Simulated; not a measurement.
## TiCrCuS4: which magnetic order is lowest

Wanted: the moments of TiCrCuS4 and the energy of each order that was tried.

Program: an electronic-structure code. Level of theory: PBEsol with U = 3.5 eV on Cr d, U = 6 eV on Cu d and U = 3 eV on Ti d; plane-wave spin-polarised DFT, collinear, default PAW files, self-consistent single point. Results are calculated unless marked as measured.

## (1) Set-up

It takes space group Cm (No. 8, monoclinic). The conventional cell has a = 12.898 Å, b = 3.461 Å, c = 5.936 Å, α = 90.00°, β = 117.25°, γ = 90.00°. Ti has 6 S at 2.37 to 2.49 Å nearest. Nearest to Cr lie 6 S at 2.40 to 2.43 Å. Nearest to Cu lie 6 S at 2.40 to 2.52 Å. Nearest to S lie 1 Ti at 2.37 Å and 2 Cr at 2.40 Å and 1 Cu at 2.40 Å. Nearest to S lie 2 Ti at 2.39 Å and 1 Cu at 2.41 Å and 1 Cr at 2.43 Å. Nearest to S lie 1 Cr at 2.40 Å and 2 Ti at 2.49 Å and 2 Cu at 2.51 Å. Farther neighbours and most contacts between anions are not listed.

## (2) Start 1: ferro +++

The density is converged from the given moments; the state reached depends on that start.

All moments start parallel, the simplest order.

File input.yaml:

```yaml
crystal:
  lattice:
    - [6.4490902561, -1.73043793, 0.0]
    - [6.4490902561, 1.73043793, 0.0]
    - [-2.718183582, 0.0, 5.2765861753]
  atoms:
    - { symbol: Ti, position: [0.75566472, 0.75566472, 0.73360202], spin: 1.0 }
    - { symbol: Cr, position: [0.24390579, 0.24390579, 0.25626287], spin: 3.0 }
    - { symbol: Cu, position: [0.50131492, 0.50131492, 0.50125225], spin: 1.0 }
    - { symbol: S, position: [0.62362233, 0.62362233, 0.29408598] }
    - { symbol: S, position: [0.37782853, 0.37782853, 0.70722896] }
    - { symbol: S, position: [0.13404225, 0.13404225, 0.80180048] }
    - { symbol: S, position: [0.86362146, 0.86362146, 0.20576844] }
magnetization:
  spin_polarized: true
kpoints:
  mp_grid: { grid: [8, 8, 6] }
hamiltonian:
  xc: pbesol
  hubbard:
    sites:
      - { species: Cr, l: d, u_eff: 3.5 }
      - { species: Cu, l: d, u_eff: 6.0 }
      - { species: Ti, l: d, u_eff: 3.0 }
    projectors: ortho-atomic
scf:
  occupations: { method: fermi_dirac, width: 0.05 }
checkpoint:
  write: ground.run
  compress: false
  write_wavefunctions: false
  write_every: 100000
```

On the command line:

```
$ dft run input.yaml --threads 4 --pin off --max-ram 8192MiB --backend cpu --events-out ev --progress --plain --runs-dir out
```

Numbers of over 12 decimals in the logs are rounded to 6 here.

The log of the run:

```text
Engine: dft, aarch64-unknown-linux-gnu
Pseudopotentials: kind: paw
Pseudopotential: Ti, paw, valence charge 12, recommended cutoff 420 eV (normal), Ti.paw
Pseudopotential: Cr, paw, valence charge 14, recommended cutoff 420 eV (normal), Cr.paw
Pseudopotential: Cu, paw, valence charge 19, recommended cutoff 420 eV (normal), Cu.paw
Pseudopotential: S, paw, valence charge 6, recommended cutoff 420 eV (normal), S.paw
Functional definition: PBEsol
  exchange = pbesol_x
  correlation = pbesol_c
Crystal: 7 atoms, lattice volume = 117.771 Å³
Basis set: ecut = 420 eV, 2275 PW (Γ)
Bands: 45, of which v1, the nominal top of the filled ones, is band 35 counted from 1 (34 counted from 0)
Symmetry: 2 space group operations
Space group: Cm (ITA 8), of the structure as read, at distance tolerance 4.9e-5 Å
Magnetic group: BNS 8.32 (UNI 39), of the structure as read, at distance tolerance 4.9e-5 Å
k-points: 114 of 384 (time reversal used)
Non-local potential: Ti, projectors of the file, l = 0: 3, l = 1: 2, l = 2: 3, l = 3: 1
Non-local potential: Cr, projectors of the file, l = 0: 3, l = 1: 2, l = 2: 3, l = 3: 1
Non-local potential: Cu, projectors of the file, l = 0: 3, l = 1: 2, l = 2: 3, l = 3: 1
Non-local potential: S, projectors of the file, l = 0: 2, l = 1: 2, l = 2: 2
PAW form: soft (Blöchl's): semilocal exchange-correlation on the pseudo side does not see the compensation charge
PAW frozen core: Ti, regenerated for the run's functional, and the local potential with it (the file was generated under x = pbe(κ = 0.804, μ = 0.219515), c = pbe(β = 0.066725))
PAW frozen core: Cr, regenerated for the run's functional, and the local potential with it (the file was generated under x = pbe(κ = 0.804, μ = 0.219515), c = pbe(β = 0.066725))
PAW frozen core: Cu, regenerated for the run's functional, and the local potential with it (the file was generated under x = pbe(κ = 0.804, μ = 0.219515), c = pbe(β = 0.066725))
PAW frozen core: S, regenerated for the run's functional, and the local potential with it (the file was generated under x = pbe(κ = 0.804, μ = 0.219515), c = pbe(β = 0.066725))
PAW one-centre angular grid: Ti, 590 points (default); XC on 64 Gauss nodes
PAW one-centre angular grid: Cr, 590 points (default); XC on 64 Gauss nodes
PAW one-centre angular grid: Cu, 590 points (default); XC on 64 Gauss nodes
PAW one-centre angular grid: S, 110 points (default); XC on 64 Gauss nodes
Initial density: superposition of atomic densities (chi_scale 0.1, normalization cell, long waves kept (reshape's long-wave potential 0.07 eV rms))
Starting moments: Σ|m| = 5 μB on 3 of 7 sites
Initial wavefunctions: pseudopotential atomic-orbital guess
Functional: x = pbesol(κ = 0.804, μ = 0.123457), c = pbesol(β = 0.046)
SCF iter   1: F=—  HF=-15955.251116 eV  |F-HF|=—  |Δ(HF+E_count)|=         —  Δρ=1.48e-1 (↑1.27e-1 ↓1.48e-1)  dr2=1.21e2  dr2_m=1.24e0  M=6.538 μB ∫|m|=7.106 μB  β_m=1.00  ethr=3.10e-3  ⟨swp⟩=7.6  Hψ=42063  notcnv=0  defer=10
preconditioner: auto → Kerker (q_TF=auto, 2.496 Å⁻¹)  [metal: Δε(μ)=0.001 eV  Ē_g=7.294 eV  σ=0.050 eV  W_gap=0.00  n_scr=38 (ndim 8)  ℏωp=23.0 eV  f_vac=0.005  D(μ)=7.07/eV (n_scr^D=80)]
spin=Collinear: Kerker preconditioning applied to the charge; magnetization (m = ρ↑ − ρ↓) channel mixes plain (no charge-response kernel on spin).
SCF iter   2: F=—  HF=-15955.494372 eV  |F-HF|=—  |Δ(HF+E_count)|=   2.43e-1  Δρ=1.30e-1 (↑6.67e-2 ↓1.30e-1)  dr2=1.55e1  dr2_m=5.84e0  M=3.000 μB ∫|m|=4.465 μB  β_m=0.30  ethr=3.10e-3  ⟨swp⟩=4.0  Hψ=30005  notcnv=0  defer=205
preconditioner: auto → Resta (q_TF=auto, 2.496 Å⁻¹)  ε∞=7.1  [insulator: Δε(μ)=0.562 eV  Ē_g=9.262 eV  σ=0.050 eV  W_gap=0.99  n_scr=38 (ndim 8)  ℏωp=23.0 eV  f_vac=0.005  D(μ)=0.00/eV (n_scr^D=0)  ε∞_Penn≈7.1]
spin=Collinear: Resta preconditioning applied to the charge; magnetization (m = ρ↑ − ρ↓) channel mixes plain (no charge-response kernel on spin).
SCF iter   3: F=—  HF=-15951.831855 eV  |F-HF|=—  |Δ(HF+E_count)|=    3.66e0  Δρ=7.13e-2 (↑4.75e-2 ↓7.13e-2)  dr2=3.98e0  dr2_m=2.79e0  M=3.004 μB ∫|m|=4.482 μB  β_m=0.30  ethr=3.10e-3  ⟨swp⟩=2.9  Hψ=22807  notcnv=0  defer=762
SCF iter   4: F=—  HF=-15951.659550 eV  |F-HF|=—  |Δ(HF+E_count)|=   1.72e-1  Δρ=4.36e-2 (↑4.36e-2 ↓2.70e-2)  dr2=2.12e0  dr2_m=1.11e0  M=3.282 μB ∫|m|=4.766 μB  β_m=0.30  ethr=3.10e-3  ⟨swp⟩=3.1  Hψ=22937  notcnv=0  defer=763
SCF iter   5: F=—  HF=-15951.677608 eV  |F-HF|=—  |Δ(HF+E_count)|=   1.81e-2  Δρ=3.11e-2 (↑3.11e-2 ↓2.31e-2)  dr2=3.40e-1  dr2_m=7.40e-1  M=3.083 μB ∫|m|=4.569 μB  β_m=0.30  ethr=3.08e-3  ⟨swp⟩=2.3  Hψ=11824  notcnv=0  defer=645
SCF iter   6: F=—  HF=-15951.759647 eV  |F-HF|=—  |Δ(HF+E_count)|=   8.20e-2  Δρ=2.43e-2 (↑1.76e-2 ↓2.43e-2)  dr2=2.16e-1  dr2_m=4.41e-1  M=3.008 μB ∫|m|=4.388 μB  β_m=0.30  ethr=4.93e-4  ⟨swp⟩=2.8  Hψ=20633  notcnv=0  defer=489
Mixer restart at iter 6: flushing history
spin-set hold released at iteration 6 (site moments contracting): the magnetisation degrees of freedom join the quasi-Newton model from the next iteration; the mixer history was flushed
SCF iter   7: F=—  HF=-15951.823650 eV  |F-HF|=—  |Δ(HF+E_count)|=   6.40e-2  Δρ=1.49e-2 (↑1.49e-2 ↓1.49e-2)  dr2=1.42e-2  dr2_m=2.36e-1  M=3.010 μB ∫|m|=4.347 μB  β_m=0.55  ethr=3.13e-4  ⟨swp⟩=2.2  Hψ=16734  notcnv=0  defer=545
SCF iter   8: F=—  HF=-15951.963439 eV  |F-HF|=—  |Δ(HF+E_count)|=   1.40e-1  Δρ=1.02e-2 (↑8.26e-3 ↓1.02e-2)  dr2=2.35e-1  dr2_m=3.70e-2  M=3.000 μB ∫|m|=4.145 μB  β_m=0.51  ethr=2.06e-5  ⟨swp⟩=2.2  Hψ=19905  notcnv=0  defer=542
SCF iter   9: F=—  HF=-15951.945959 eV  |F-HF|=—  |Δ(HF+E_count)|=   1.75e-2  Δρ=2.05e-3 (↑2.05e-3 ↓2.03e-3)  dr2=2.50e-3  dr2_m=3.86e-3  M=3.000 μB ∫|m|=4.056 μB  β_m=0.75  ethr=2.06e-5  ⟨swp⟩=2.5  Hψ=21271  notcnv=0  defer=455
SCF iter  10: F=—  HF=-15951.952014 eV  |F-HF|=—  |Δ(HF+E_count)|=   6.05e-3  Δρ=1.83e-3 (↑1.83e-3 ↓1.31e-3)  dr2=3.50e-3  dr2_m=2.04e-3  M=3.000 μB ∫|m|=3.969 μB  β_m=0.88  ethr=3.63e-6  ⟨swp⟩=2.1  Hψ=18923  notcnv=0  defer=446
SCF iter  11: F=—  HF=-15951.955280 eV  |F-HF|=—  |Δ(HF+E_count)|=   3.27e-3  Δρ=7.47e-4 (↑7.47e-4 ↓2.92e-4)  dr2=9.31e-4  dr2_m=8.67e-5  M=3.000 μB ∫|m|=3.856 μB  β_m=0.90  ethr=3.63e-6  ⟨swp⟩=2.0  Hψ=19171  notcnv=0  defer=446
SCF iter  12: F=—  HF=-15951.955287 eV  |F-HF|=—  |Δ(HF+E_count)|=   7.26e-6  Δρ=3.57e-4 (↑3.57e-4 ↓1.25e-4)  dr2=3.28e-4  dr2_m=2.56e-5  M=3.000 μB ∫|m|=3.856 μB  β_m=0.86  ethr=1.35e-6  ⟨swp⟩=2.0  Hψ=16260  notcnv=0  defer=446
SCF iter  13: F=—  HF=-15951.955288 eV  |F-HF|=—  |Δ(HF+E_count)|=   1.99e-7  Δρ=2.05e-4 (↑2.05e-4 ↓1.82e-4)  dr2=1.03e-4  dr2_m=6.56e-6  M=3.000 μB ∫|m|=3.854 μB  β_m=0.77  ethr=4.75e-7  ⟨swp⟩=2.0  Hψ=15565  notcnv=0  defer=446
SCF iter  14: F=—  HF=-15951.955276 eV  |F-HF|=—  |Δ(HF+E_count)|=   1.13e-5  Δρ=2.72e-5 (↑1.78e-5 ↓2.72e-5)  dr2=2.04e-6  dr2_m=2.58e-7  M=3.000 μB ∫|m|=3.848 μB  β_m=0.88  ethr=1.49e-7  ⟨swp⟩=2.0  Hψ=13953  notcnv=0  defer=446
SCF iter  15: F=—  HF=-15951.955277 eV  |F-HF|=—  |Δ(HF+E_count)|=   7.64e-7  Δρ=1.46e-5 (↑1.46e-5 ↓1.34e-5)  dr2=6.76e-7  dr2_m=3.87e-8  M=3.000 μB ∫|m|=3.848 μB  β_m=0.94  ethr=2.95e-9  ⟨swp⟩=2.0  Hψ=17464  notcnv=0  defer=446
SCF iter  16: F=—  HF=-15951.955277 eV  |F-HF|=—  |Δ(HF+E_count)|=   7.89e-8  Δρ=1.14e-5 (↑1.14e-5 ↓9.32e-6)  dr2=4.23e-7  dr2_m=4.35e-9  M=3.000 μB ∫|m|=3.848 μB  β_m=0.88  ethr=9.80e-10  ⟨swp⟩=2.0  Hψ=17185  notcnv=0  defer=446
SCF iter  17: F=—  HF=-15951.955277 eV  |F-HF|=—  |Δ(HF+E_count)|=   2.89e-8  Δρ=5.65e-6 (↑5.65e-6 ↓4.77e-6)  dr2=1.08e-7  dr2_m=1.31e-9  M=3.000 μB ∫|m|=3.847 μB  β_m=0.94  ethr=6.14e-10  ⟨swp⟩=1.1  Hψ=9865  notcnv=0  defer=446
SCF iter  18: F=-15951.955277 eV  HF=-15951.955277 eV  |F-HF|=7.71e-9  |Δ(HF+E_count)|=   9.19e-9  Δρ=1.52e-6 (↑1.52e-6 ↓9.33e-7)  dr2=7.43e-9  dr2_m=2.49e-10  M=3.000 μB ∫|m|=3.847 μB  ethr=1.45e-10  ⟨swp⟩=2.0  Hψ=19038  notcnv=0
SCF 1 converged in 18 iterations: F = -15951.955277 eV  dr2 = 7.43e-9
  greatest PAW one-centre occupation: 1.000 electrons in one spin orbital (limit 2), on the Cu atom at site 2 (counted from 0), in its partial waves of l = 0
SCF converged after 18 iterations
Magnetization: 2.9999 μB (35.9999 up, 33.0001 down)
Absolute magnetization: 3.8513 μB (∫|ρ↑−ρ↓|, with the PAW one-centre terms)
Spin contamination: 0.1837 ħ² per cell (⟨S²⟩ above its minimum at these occupations)
Per-site moments (μB) at R_I (Å): [(0.056131, 0.979366), (2.892092, 0.990926), (-0.016487, 0.991490), (-0.082882, 0.979366), (-0.043965, 0.987215), (-0.052218, 0.992015), (-0.098172, 1.001314)]
Free energy (F): -15951.955277 eV
Harris-Foulkes:  -15951.955277 eV  (|F-HF|=7.71e-9)
Internal energy: -15951.955046 eV  (E = F + TS)
E sigma→0 (E₀):  -15951.955162 eV
Entropy (-TS):   -0.000231 eV (-0.033 meV/atom)
Fermi energy:    9.763193 eV
--- Per-component energies (eV) ---
  E_band       = -917.412754
  E_kinetic    = 1342.811604
  E_local      = -9321.764713  (includes V_loc(G=0)·N_el)
  E_nonlocal   = 612.333784
  E_hartree    = 4073.601811
  E_xc         = -708.102616
  E_vxc        = -762.973550  (∫ρ·V_xc dr)
  E_hubbard    = 5.150853  (on-site DFT+U / exact-exchange correction)
  E_vhub       = -31.457447  (the Hubbard potential's part of the band-sum identity)
  E_paw        = -6166.963849  (= ΣΔE_a)
  E_vpaw       = -903.568137  (= ΣTr[D̂ρ^β])
  E_aug_tail   = 0.000771  (compensation charges beyond the density's cutoff)
  E_ewald      = -5789.776074
  E_core_change = 0.753383  (= ΣΔE_core)
  E_smearing   = -0.000231  (= −TS)
  E_closure    = -0.000000  (closes the sum)
  Σ components = -15951.955277   (vs F -15951.955277, Δ=0.00e0)
Occupation matrices written to <dir>
```

It took 58 s on 4 threads of Arm Neoverse V1, shared host; peak memory 1.2 GiB; 3.7 min of CPU time.

Site moment by atom:

```tsv
atom	site moment (μB)
Ti1	0.06
Cr2	2.89
Cu3	-0.02
S4	-0.08
S5	-0.04
S6	-0.05
S7	-0.10
```

The run ends ferromagnetic, with moments up to 2.89 μB; some typed moments fell under 0.15 μB.

## (3) Order 2, typed as ferri ++−

Now an order with opposed moments, at the same cutoff and smearing.

The shells start from the occupation matrices of the lowest run so far, in the hope that the orders share one orbital state.

File input.yaml:

```yaml
crystal:
  lattice:
    - [6.4490902561, -1.73043793, 0.0]
    - [6.4490902561, 1.73043793, 0.0]
    - [-2.718183582, 0.0, 5.2765861753]
  atoms:
    - { symbol: Ti, position: [0.75566472, 0.75566472, 0.73360202], spin: 1.0 }
    - { symbol: Cr, position: [0.24390579, 0.24390579, 0.25626287], spin: 3.0 }
    - { symbol: Cu, position: [0.50131492, 0.50131492, 0.50125225], spin: -1.0 }
    - { symbol: S, position: [0.62362233, 0.62362233, 0.29408598] }
    - { symbol: S, position: [0.37782853, 0.37782853, 0.70722896] }
    - { symbol: S, position: [0.13404225, 0.13404225, 0.80180048] }
    - { symbol: S, position: [0.86362146, 0.86362146, 0.20576844] }
magnetization:
  spin_polarized: true
kpoints:
  mp_grid: { grid: [8, 8, 6] }
hamiltonian:
  xc: pbesol
  hubbard:
    occupation_matrices:
      a0_more:
        matrix:
          - [0.3791, -0.0693, 0.0, -0.0005, 0.0]
          - [-0.0693, 0.2018, 0.0, 0.0092, 0.0]
          - [0.0, 0.0, 0.1671, 0.0, 0.0163]
          - [-0.0005, 0.0092, 0.0, 0.1773, 0.0]
          - [0.0, 0.0, 0.0163, 0.0, 0.4014]
      a0_less:
        matrix:
          - [0.3728, -0.0544, 0.0, 0.0025, 0.0]
          - [-0.0544, 0.1772, 0.0, 0.0096, 0.0]
          - [0.0, 0.0, 0.1675, 0.0, 0.0262]
          - [0.0025, 0.0096, 0.0, 0.1625, 0.0]
          - [0.0, 0.0, 0.0262, 0.0, 0.3752]
      a1_more:
        matrix:
          - [0.5726, 0.1003, 0.0, 0.0021, 0.0]
          - [0.1003, 0.9567, 0.0, 0.0017, 0.0]
          - [0.0, 0.0, 0.9682, 0.0, -0.0664]
          - [0.0021, 0.0017, 0.0, 0.9848, 0.0]
          - [0.0, 0.0, -0.0664, 0.0, 0.5371]
      a1_less:
        matrix:
          - [0.2543, -0.0444, 0.0, 0.0027, 0.0]
          - [-0.0444, 0.0831, 0.0, -0.0006, 0.0]
          - [0.0, 0.0, 0.0786, 0.0, 0.028]
          - [0.0027, -0.0006, 0.0, 0.0732, 0.0]
          - [0.0, 0.0, 0.028, 0.0, 0.2633]
      a2_more:
        matrix:
          - [0.9922, 0.0001, 0.0, 0.0043, 0.0]
          - [0.0001, 0.9784, 0.0, -0.0048, 0.0]
          - [0.0, 0.0, 0.986, 0.0, 0.0042]
          - [0.0043, -0.0048, 0.0, 0.9812, 0.0]
          - [0.0, 0.0, 0.0042, 0.0, 0.9903]
      a2_less:
        matrix:
          - [0.9904, 0.0029, 0.0, 0.0049, 0.0]
          - [0.0029, 0.9768, 0.0, -0.0104, 0.0]
          - [0.0, 0.0, 0.9824, 0.0, 0.0061]
          - [0.0049, -0.0104, 0.0, 0.9806, 0.0]
          - [0.0, 0.0, 0.0061, 0.0, 0.9868]
    sites:
      - { site: 0, l: d, u_eff: 3.0, starting_ns: [{ spin: up, occupation_matrix: a0_more }, { spin: down, occupation_matrix: a0_less }] }
      - { site: 1, l: d, u_eff: 3.5, starting_ns: [{ spin: up, occupation_matrix: a1_more }, { spin: down, occupation_matrix: a1_less }] }
      - { site: 2, l: d, u_eff: 6.0, starting_ns: [{ spin: up, occupation_matrix: a2_less }, { spin: down, occupation_matrix: a2_more }] }
    projectors: ortho-atomic
scf:
  occupations: { method: fermi_dirac, width: 0.05 }
  lower_state_search: "off"
checkpoint:
  write: ground.run
  compress: false
  write_wavefunctions: false
  write_every: 100000
```

The log of the run:

```text
[...]
Crystal: 7 atoms, lattice volume = 117.771 Å³
Basis set: ecut = 420 eV, 2275 PW (Γ)
Bands: 45, of which v1, the nominal top of the filled ones, is band 35 counted from 1 (34 counted from 0)
Symmetry: 2 space group operations
[...]
k-points: 114 of 384 (time reversal used)
[...]
Starting moments: Σ|m| = 5 μB on 3 of 7 sites
[...]
SCF iter   1: F=—  HF=-15955.059025 eV  |F-HF|=—  |Δ(HF+E_count)|=         —  Δρ=1.09e-1 (↑1.00e-1 ↓1.09e-1)  dr2=7.75e1  dr2_m=3.16e-1  M=3.354 μB ∫|m|=5.565 μB  β_m=0.30  ethr=3.10e-3  ⟨swp⟩=7.6  Hψ=42301  notcnv=0  defer=11
[...]
SCF iter  17: F=-15951.955277 eV  HF=-15951.955277 eV  |F-HF|=6.55e-9  |Δ(HF+E_count)|=  7.71e-10  Δρ=2.22e-6 (↑2.22e-6 ↓7.02e-7)  dr2=9.88e-9  dr2_m=1.13e-9  M=3.000 μB ∫|m|=3.848 μB  ethr=1.26e-10  ⟨swp⟩=1.0  Hψ=21865  notcnv=0
SCF 1 converged in 17 iterations: F = -15951.955277 eV  dr2 = 9.88e-9
[...]
SCF converged after 17 iterations
an eigenvalue changed by more than its tolerance at an iteration that met the thresholds in force, so the SCF went on 1 time: the last check found none over its tolerance
Magnetization: 2.9999 μB (35.9999 up, 33.0001 down)
Absolute magnetization: 3.8514 μB (∫|ρ↑−ρ↓|, with the PAW one-centre terms)
[...]
Per-site moments (μB) at R_I (Å): [(0.056137, 0.979366), (2.892111, 0.990926), (-0.016490, 0.991490), (-0.082889, 0.979366), (-0.043969, 0.987215), (-0.052222, 0.992015), (-0.098180, 1.001314)]
Free energy (F): -15951.955277 eV
[...]
Internal energy: -15951.955046 eV  (E = F + TS)
E sigma→0 (E₀):  -15951.955162 eV
Entropy (-TS):   -0.000231 eV (-0.033 meV/atom)
Fermi energy:    9.763203 eV
[...]
--- Specified on-site occupations, and those of the state reported ---
  electrons in the specified blocks: 17.1989 specified, 17.1989 found
  site 0 (l=d) ↑: largest change of an orbital's occupation 0.0001; electrons 1.3267 specified, 1.3265 found; spectral distance 0.0001
[...]
site 1 (l=d) ↓: largest change of an orbital's occupation 0.0001; electrons 0.7525 specified, 0.7525 found; spectral distance 0.0001
[...]
Occupation matrices written to <dir>
```

Wall time 59 s (4 threads); peak memory 1.3 GiB.

Site moment by atom:

```tsv
atom	site moment (μB)
Ti1	0.06
Cr2	2.89
Cu3	-0.02
S4	-0.08
S5	-0.04
S6	-0.05
S7	-0.10
```

The run ends ferromagnetic, with moments up to 2.89 μB; some typed moments fell under 0.15 μB.

(Continued in part 2 of 3.)

[Logs and program files are shortened in this print: banners, set-up blocks, solver, clock and traceback lines can be left out without a mark of their own.]

[Logs are printed without paths, hosts, clocks, repeated set-up lines and the standing remarks that a program may print on its own settings, such as how far it seeks lower states.]

[Hosts, paths, dates, database ids (printed as entryN), source tags and the programs' standing remarks are cut or masked in the printed files.]

[Where a cell is said to come from a database of computed structures, the database is the Materials Project.]
